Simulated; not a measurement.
# Work function of Ni(111): what the settings cost and change

How far do functional and pseudopotentials move the work function of Ni(111), and at what cost?

Main program and level: unnamed code; plane-wave DFT, PBE, built-in PAW, in the first sound run; inputs show where later runs differ.

Experimental background.

For Ni (clean (111) face, a compiled value), “Anisotropic work function of elemental crystals” (2019, arxiv:1902.07811) quotes earlier work: work function (clean (111) face, a compiled value) 5.36 eV.

Report form: the programs' logs are mostly left out.

**1. Starting point**

The cell holds 7 atoms: 7 Ni. Cell: a = 2.489 Å, b = 2.489 Å, c = 30.194 Å, α = 90.0°, β = 90.0°, γ = 60.0°. Vacuum lies along c.

**2. Run, setting PBE, built-in PAW (420 eV)**

A work function rests on the faint tail of the density, so the SCF threshold is tight. PBE on the default files comes first; the next runs keep the geometry and change functional or files, each at the cutoff that its files recommend; a relaxation and, for heavy metals, spin-orbit coupling close the ladder.

File input.yaml:

```yaml
crystal:
  lattice:
    - [2.4890158698, 0.0, 0.0]
    - [1.2445079349, 2.1555509736, 0.0]
    - [0.0, 0.0, 30.1936376853]
  atoms:
    - { symbol: Ni, position: [0.0, 0.0, 0.2980760415], spin: 0.7 }
    - { symbol: Ni, position: [0.3333333333, 0.3333333333, 0.3653840277], spin: 0.7 }
    - { symbol: Ni, position: [0.6666666667, 0.6666666667, 0.4326920138], spin: 0.7 }
    - { symbol: Ni, position: [0.0, 0.0, 0.5], spin: 0.7 }
    - { symbol: Ni, position: [0.3333333333, 0.3333333333, 0.5673079862], spin: 0.7 }
    - { symbol: Ni, position: [0.6666666667, 0.6666666667, 0.6346159723], spin: 0.7 }
    - { symbol: Ni, position: [0.0, 0.0, 0.7019239585], spin: 0.7 }
magnetization:
  spin_polarized: true
kpoints:
  mp_grid: { grid: [19, 19, 1] }
hamiltonian:
  xc: pbe
scf:
  occupations: { method: fermi_dirac, width: 0.1 }
  convergence: { dr2_threshold: 1.0e-09 }
efield:
  axis: 3
  dipole_correction: true
  ramp_position: 0.97
  ramp_width: 0.06
output:
  write_potential: true
  write_density: true
  volumetric_format: npy
  elf: true
```

Started as:

```
> dft run input.yaml --threads 4 --pin off --max-ram 6144MiB --backend cpu --events-out ev --progress --plain --runs-dir out
```

Wall time 2.9 min (4 threads of Arm Neoverse N1, shared host); peak memory 1.3 GiB; 8.7 min of CPU time.

This step gave:

* energy at zero smearing: -40876.7418 eV
* total moment: 4.552 μB
* site moments: 0.7106, 0.7088, 0.6679, 0.6588, 0.6679, 0.7088, 0.7106 μB
* work function, upper face: 5.066 eV

Running mean over 2.032 Å of the planar mean; the ramp of the sawtooth is left out. Electron's electrostatic potential energy less the Fermi level against z:

| z (Å) | electron's electrostatic potential energy less the Fermi level (eV) |
| --- | --- |
| 3.5 | 5.07 |
| 4.0 | 5.07 |
| 4.5 | 5.06 |
| 5.0 | 5.06 |
| 5.5 | 5.05 |
| 6.0 | 5.02 |
| 6.5 | 4.88 |
| 7.0 | 4.38 |
| 7.5 | 2.23 |
| 8.0 | -3.19 |
| 8.5 | -8.38 |
| 9.0 | -10.1 |
| 9.5 | -10.3 |
| 10.0 | -10.3 |
| 10.5 | -10.4 |
| 11.0 | -10.4 |
| 11.5 | -10.4 |
| 12.0 | -10.4 |
| 12.5 | -10.4 |
| 13.0 | -10.4 |
| 13.5 | -10.4 |
| 14.0 | -10.4 |
| 14.5 | -10.4 |
| 15.0 | -10.4 |
| 15.5 | -10.4 |
| 16.0 | -10.4 |
| 16.5 | -10.4 |
| 17.0 | -10.4 |
| 17.5 | -10.4 |
| 18.0 | -10.4 |
| 18.5 | -10.4 |
| 19.0 | -10.4 |
| 19.5 | -10.4 |
| 20.0 | -10.3 |
| 20.5 | -10.3 |
| 21.0 | -10.2 |
| 21.5 | -9.41 |
| 22.0 | -5.52 |
| 22.5 | 0.462 |
| 23.0 | 3.90 |
| 23.5 | 4.76 |
| 24.0 | 4.98 |
| 24.5 | 5.04 |
| 25.0 | 5.06 |
| 25.5 | 5.06 |
| 26.0 | 5.07 |
| 26.5 | 5.07 |

Site moment by atom:

| atom | site moment (μB) |
| --- | --- |
| Ni1 | 0.711 |
| Ni2 | 0.709 |
| Ni3 | 0.668 |
| Ni4 | 0.659 |
| Ni5 | 0.668 |
| Ni6 | 0.709 |
| Ni7 | 0.711 |

Spin density in the ca plane at fractional y = 0.000, with atoms of Ni within 0.2 Å of it.

Ten even steps from '0' (0.0 e/Å³) to '9' (2.1 e/Å³), each cell a mean:
```
00000000000003610000000000000145100000000000
00000000000000100000000000000011000000000000
00000000000000000000000000000000000000000000
00000000000000000000000000000000000000000000
00000000000000000000000000000000000000000000
00000000000000000000000000000000000000000000
00000000000002310000000000000033000000000000
00000000000005930000000000000189200000000000
```
Columns run along c (16.0 Å, from fractional 0.34 to 0.87 of the cell), rows up along a (2.5 Å). Atoms in or near the plane, at fractional coordinates: Ni at (0.50, 0.00), Ni at (0.70, 0.00).

Valence density in the ca plane at fractional y = 0.000, with atoms of Ni within 0.2 Å of it. It is the smooth field of the valence electrons, not physical close to the nuclei.

Values in e/Å³, 5 rows by 16 columns, each cell a mean:
```
 0  0  0  0  3 12  0  0  0  0  2 14  0  0  0  0
 0  1  0  1  0  1  0  1  0  1  0  1  0  0  0  0
 1  1  1  1  0  0  0  1  0  1  0  0  0  0  0  0
 0  0  0  0  1  3  0  0  0  0  1  3  0  0  0  0
 0  0  0  0  6 22  0  0  0  0  3 24  0  0  0  0
```
Columns run along c (16.0 Å, from fractional 0.34 to 0.87 of the cell), rows up along a (2.5 Å). Atoms in or near the plane, at fractional coordinates: Ni at (0.50, 0.00), Ni at (0.70, 0.00).

Electrostatic potential energy in the ca plane at fractional y = 0.000, with atoms of Ni within 0.2 Å of it. With pseudopotentials it is smooth inside the atoms' cores, unlike the true potential.

Ten even steps from '0' (-55 eV) to '9' (11 eV), each cell a mean:
```
89999999999840016999999999998300279999999999
99889998889963248988899988898622589999999999
98768997678987789986689876789877899999999999
97557886568999899975579865689999999999999999
98657987568998889976689865789988999999999999
98878998788975468987889987899744699999999999
99999999999851027999999999998400389999999999
89999999999830006999999999997200179999999999
```
Columns run along c (16.0 Å, from fractional 0.34 to 0.87 of the cell; values clipped at the 3rd and 97th percentile), rows up along a (2.5 Å). Atoms in or near the plane, at fractional coordinates: Ni at (0.50, 0.00), Ni at (0.70, 0.00).

The work function is 5.066 eV.

**3. Run**

This step: plane-wave DFT, LDA, built-in PAW.

input.yaml: that of step 2 with these lines changed.

```diff
@@ -18,3 +18,3 @@
 hamiltonian:
-  xc: pbe
+  xc: lda
 scf:
@@ -31,2 +31 @@
   volumetric_format: npy
-  elf: true
```

The job ended after 3.7 min (4 threads; peak memory 1.3 GiB).

The work function is 5.453 eV, +0.387 eV from the run “PBE, built-in PAW (420 eV)”, at 1.1 times its CPU time.

**4. Run**

This step: plane-wave DFT, PBEsol, built-in PAW.

input.yaml: that of step 3 with these lines changed.

```diff
@@ -18,3 +18,3 @@
 hamiltonian:
-  xc: lda
+  xc: pbesol
 scf:
```

Run time: 2.9 min. Hardware: 4 threads; peak memory 1.3 GiB; 8.8 min of CPU time.

The work function is 5.202 eV, +0.136 eV from the run “PBE, built-in PAW (420 eV)”, at 1.0 times its CPU time.

**5. Run**

This step: plane-wave DFT, RPBE, built-in PAW.

input.yaml: that of step 4 with these lines changed.

```diff
@@ -18,3 +18,3 @@
 hamiltonian:
-  xc: pbesol
+  xc: rpbe
 scf:
```

Elapsed: 2.8 min, on 4 threads; peak memory 1.3 GiB; 8.8 min of CPU time.

The work function is 4.887 eV, -0.179 eV from the run “PBE, built-in PAW (420 eV)”, at 1.0 times its CPU time.

**6. Slab**

This step: plane-wave DFT, r2SCAN, built-in PAW.

input.yaml: that of step 5 with these lines changed.

```diff
@@ -18,3 +18,3 @@
 hamiltonian:
-  xc: rpbe
+  xc: r2scan
 scf:
```

Wall time 34 min (4 threads); peak memory 2.9 GiB; 2 h of CPU time.

The work function is 4.840 eV, -0.226 eV from the run “PBE, built-in PAW (420 eV)”, at 13 times its CPU time.

**7. Run**

This step: plane-wave DFT, PBE, JTH PAW.

input.yaml: that of step 6 with these lines changed.

```diff
@@ -18,3 +18,4 @@
 hamiltonian:
-  xc: r2scan
+  xc: pbe
+  pseudopotentials: { kind: paw, source: jth }
 scf:
```

Run time: 4 s. Hardware: 4 threads; peak memory 0.33 GiB.

The program refused the input before any cycle.

**8. Run**

This step: plane-wave DFT, PBE, norm-conserving.

input.yaml: that of step 7 with these lines changed.

```diff
@@ -19,3 +19,3 @@
   xc: pbe
-  pseudopotentials: { kind: paw, source: jth }
+  pseudopotentials: { kind: nc }
 scf:
```

Wall time 15 min (4 threads); peak memory 5.3 GiB; 56 min of CPU time.

The work function is 5.061 eV, -0.005 eV from the run “PBE, built-in PAW (420 eV)”, at 6.5 times its CPU time.

**9. Run**

This step: plane-wave DFT, LDA, norm-conserving.

input.yaml: that of step 8 with these lines changed.

```diff
@@ -18,3 +18,3 @@
 hamiltonian:
-  xc: pbe
+  xc: lda
   pseudopotentials: { kind: nc }
```

It took 14 min on 4 threads; peak memory 5 GiB; 52 min of CPU time.

The work function is 5.443 eV, +0.377 eV from the run “PBE, built-in PAW (420 eV)”, at 5.9 times its CPU time.

**10. Slab, setting PBE, all layers relaxed**

This step: plane-wave DFT, PBE, built-in PAW.

input.yaml: that of step 9 with these lines changed.

```diff
@@ -18,4 +18,3 @@
 hamiltonian:
-  xc: lda
-  pseudopotentials: { kind: nc }
+  xc: pbe
 scf:
@@ -28,2 +27,5 @@
   ramp_width: 0.06
+relax:
+  f_tol: 0.01
+  max_steps: 40
 output:
```

Wall time 4.9 min (4 threads); peak memory 1.1 GiB; 19 min of CPU time.

The relaxation took 3 steps and lowered the energy by 0.0040 eV; the largest force on the free atoms ends at 0.0026 eV/Å.

The work function is 5.058 eV, -0.009 eV from the run “PBE, built-in PAW (420 eV)”, at 2.2 times its CPU time.

**11. Side by side**

Times are for 4 threads of Arm Neoverse N1, shared host. The series side by side:

| no. | setting | work function, upper face (eV) | time | memory (GiB) |
| --- | --- | --- | --- | --- |
| 1 | PBE, built-in PAW (420 eV) | 5.066 | 2.9 min | 1.3 |
| 2 | LDA, built-in PAW (420 eV) | 5.453 | 3.7 min | 1.3 |
| 3 | PBEsol, built-in PAW (420 eV) | 5.202 | 2.9 min | 1.3 |
| 4 | RPBE, built-in PAW (420 eV) | 4.887 | 2.8 min | 1.3 |
| 5 | r2SCAN, built-in PAW (500 eV) | 4.840 | 34 min | 2.9 |
| 6 | PBE, norm-conserving (1400 eV) | 5.061 | 15 min | 5.3 |
| 7 | LDA, norm-conserving (1333 eV) | 5.443 | 14 min | 5.0 |
| 8 | PBE, all layers relaxed | 5.058 | 4.9 min | 1.1 |

**12. The same run with other settings**

An input spoilt on purpose, to show how the run answers: it repeats the earlier run “PBE, built-in PAW (420 eV)” with efield.ramp_position from 0.97 to 0.475, and scf.max_iter set to 80; its output block differs too.

input.yaml: that of step 10 with these lines changed.

```diff
@@ -22,2 +22,3 @@
   convergence: { dr2_threshold: 1.0e-09 }
+  max_iter: 80
 efield:
@@ -25,7 +26,4 @@
   dipole_correction: true
-  ramp_position: 0.97
+  ramp_position: 0.475
   ramp_width: 0.06
-relax:
-  f_tol: 0.01
-  max_steps: 40
 output:
```

It took 0.33 s on 4 threads; peak memory 0.53 GiB.

The program refused the input before any cycle.

The program's message: “Error: efield: ion 3 (Ni) at fractional coordinate 0.5000 along the field axis lies inside the sawtooth ramp with 2 of the planes that the density is read on at each end, [0.4657, 0.5443] — the ramp m …”

The fault put into the input: the ramp among the atoms.

**13. Results**

```yaml
work_function_pbe_dft_paw_420_ev: 5.066 eV
work_function_lda_dft_paw_420_ev: 5.453 eV
work_function_r2scan_dft_paw_500_ev: 4.840 eV
work_function_pbe_all_layers_relaxed: 5.058 eV
```

What this shows: PBE on the default files gives 5.07 eV, and the settings tried spread the value from 4.84 to 5.45 eV. At one geometry LDA lies 0.39 eV above PBE. The choice of pseudopotentials moves the PBE value by 0.005 eV. Relaxing the layers changes it by -0.009 eV. The ladder's slabs use the tabulated experimental lattice constant (two decimals; a low-temperature value for the alkali metals). The magnetic order is the one reached from the typed start; other orders were not compared.

Comparison with the measured values:

| quantity | measured | PBE, built-in PAW (420 eV) | LDA, built-in PAW (420 eV) | PBEsol, built-in PAW (420 eV) | RPBE, built-in PAW (420 eV) | r2SCAN, built-in PAW (500 eV) | LDA, norm-conserving (1333 eV) | PBE, all layers relaxed |
| --- | --- | --- | --- | --- | --- | --- | --- | --- |
| work function (clean (111) face, a compiled value) (eV) | 5.36 | 5.07 (-0.29 eV) | 5.45 (+0.09 eV) | 5.20 (-0.16 eV) | 4.89 (-0.47 eV) | 4.84 (-0.52 eV) | 5.44 (+0.08 eV) | 5.06 (-0.30 eV) |

Measured values from arxiv:1902.07811 (2019).

How well it matches: For the work function, of the levels listed nearest comes LDA, norm-conserving (1333 eV) (+0.08 eV, good agreement) and farthest r2SCAN, built-in PAW (500 eV) (-0.52 eV, a clear miss). The grades are ours: good and fair within 3 and 7 % for the work function.

[Logs are printed without paths, hosts, clocks, repeated set-up lines and the standing remarks that a program may print on its own settings, such as how far it seeks lower states.]

[Hosts, paths, dates, database ids (printed as entryN), source tags and the programs' standing remarks are cut or masked in the printed files.]

[Maps of the electrostatic potential energy from the program leave out the sawtooth potential of an applied field or a dipole correction, so their vacuum need not be flat; planar profiles and work functions include it.]
